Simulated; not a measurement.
# Magnetic state of SrCo2As2 from several starts

Does SrCo2As2 prefer parallel or opposed moments?

Method: PBEsol; plane-wave spin-polarised DFT, collinear, PAW, self-consistent single point; PAW set soft_1.

## (1) Starting point

Symmetry: I4/mmm, No. 139, tetragonal system. Conventional cell: a = 3.982 Å, b = 3.982 Å, c = 11.449 Å, α = 90.00°, β = 90.00°, γ = 90.00°. Sr has 8 As at 3.29 Å and 8 Co at 3.49 Å nearest. Co has 4 As at 2.30 Å and 4 Co at 2.82 Å and 4 Sr at 3.49 Å nearest. As has 4 Co at 2.30 Å and 4 Sr at 3.29 Å nearest. Farther neighbours are not listed.

## (2) Start 1: ferro ++

The first start has every moment pointing the same way.

input.yaml

```yaml
crystal:
  lattice:
    - [-1.9907572976, 1.9907572976, 5.7243631815]
    - [1.9907572976, -1.9907572976, 5.7243631815]
    - [1.9907572976, 1.9907572976, -5.7243631815]
  atoms:
    - { symbol: Sr, position: [0.0, 0.0, 0.0] }
    - { symbol: Co, position: [0.75, 0.25, 0.5], spin: 2.0 }
    - { symbol: Co, position: [0.25, 0.75, 0.5], spin: 2.0 }
    - { symbol: As, position: [0.35135471, 0.35135471, 0.0] }
    - { symbol: As, position: [0.64864529, 0.64864529, 0.0] }
magnetization:
  spin_polarized: true
kpoints:
  mp_grid: { grid: [14, 14, 14] }
hamiltonian:
  xc: pbesol
  pseudopotentials: { kind: paw, paw: { folder: soft_1 }, xc_functional: pbe }
scf:
  occupations: { method: fermi_dirac, width: 0.1 }
  lower_state_search: "off"
checkpoint:
  write: ground.run
  compress: false
  write_wavefunctions: false
  write_every: 100000
```

Started as:

```bash
dft run input.yaml --threads 4 --pin off --max-ram 8192MiB --backend cpu --events-out ev --progress --plain --runs-dir out
```

The runs that follow: run 2 (antiferro +−); start 3: antiferro q=(1/2,1/2,1/2) +−+−; start 4: antiferro q=(1/2,1/2,1/2) +−−+; start 5: antiferro q=(0,0,1/2) +−−+; energies of the orders; against a Heisenberg model. Settings of the main run: cutoff 420 eV, 14×14×14 k-mesh, Fermi-Dirac occupations, smearing width 0.1 eV, search for lower states off, start orbitals atoms, PAW set soft 1.

In doubt: warnings of the run leave room for a lower electronic state (in some of the runs), so energies may not be the lowest and differences between runs may mislead; couplings from runs with rigid moments are approximate, which bears on exchange couplings and what follows from them.

Q: Predict the largest site moment in that state.

The site moments add up to 1.02 μB, as the cell's moment does. Symmetry leaves 3 kinds of site among the 5 atoms, and equivalent atoms carry values of equal size. Of the runs that finished, the ferromagnetic state from the start «ferro ++» lies lowest, with moments up to 0.503 μB, 1.2 meV a magnetic atom below the next, an antiferromagnetic state.

| Property | Result |
| --- | --- |
| lowest state found | ferromagnetic (started as ferro ++) |
| largest site moment in that state | 0.503 μB |
| net moment a cell in that state | 1.04 μB |
| next state | antiferromagnetic, 1.22 meV a magnetic atom higher |

The two lowest states lie so close that the mesh, the functional or spin–orbit coupling could swap them. 2 of 5 starts lost or turned typed moments, so their energies belong to the state reached, not the one typed. The couplings rank the orders as the self-consistent runs do; the largest miss is 2.26 meV, on an order at 11.1 meV. These are free energies at a smearing of 0.1 eV; extrapolated to zero width the step to the next state is 1.82 meV a magnetic atom.

Measured cost of this study's runs, whether or not they are used above (PBEsol, spin-polarised, SrCo2As2, cutoff 420 eV), all on 4 threads of Arm Neoverse V2, shared host:

| run | atoms | k-mesh | runs | wall time |
| --- | --- | --- | --- | --- |
| SCF | 5 | 14×14×14 | 2 | 47 s to 1.9 min each |
| SCF | 10 | 7×14×14 | 2 | 68 to 89 s each |
| SCF | 10 | 14×14×7 | 1 | 1.7 min |
| SCF, exchange couplings and bands, from a saved state | 5 | 14×14×14 | 1 | 3.6 min |

Each time is that of one step. Some steps read the files of earlier runs, which need not all be listed here.

[Logs and program files are shortened in this print: banners, set-up blocks, solver, clock and traceback lines can be left out without a mark of their own.]

[Logs are printed without paths, hosts, clocks, repeated set-up lines and the standing remarks that a program may print on its own settings, such as how far it seeks lower states.]

[Hosts, paths, dates, database ids (printed as entryN), source tags and the programs' standing remarks are cut or masked in the printed files.]

[Where a cell is said to come from a database of computed structures, the database is the Materials Project.]
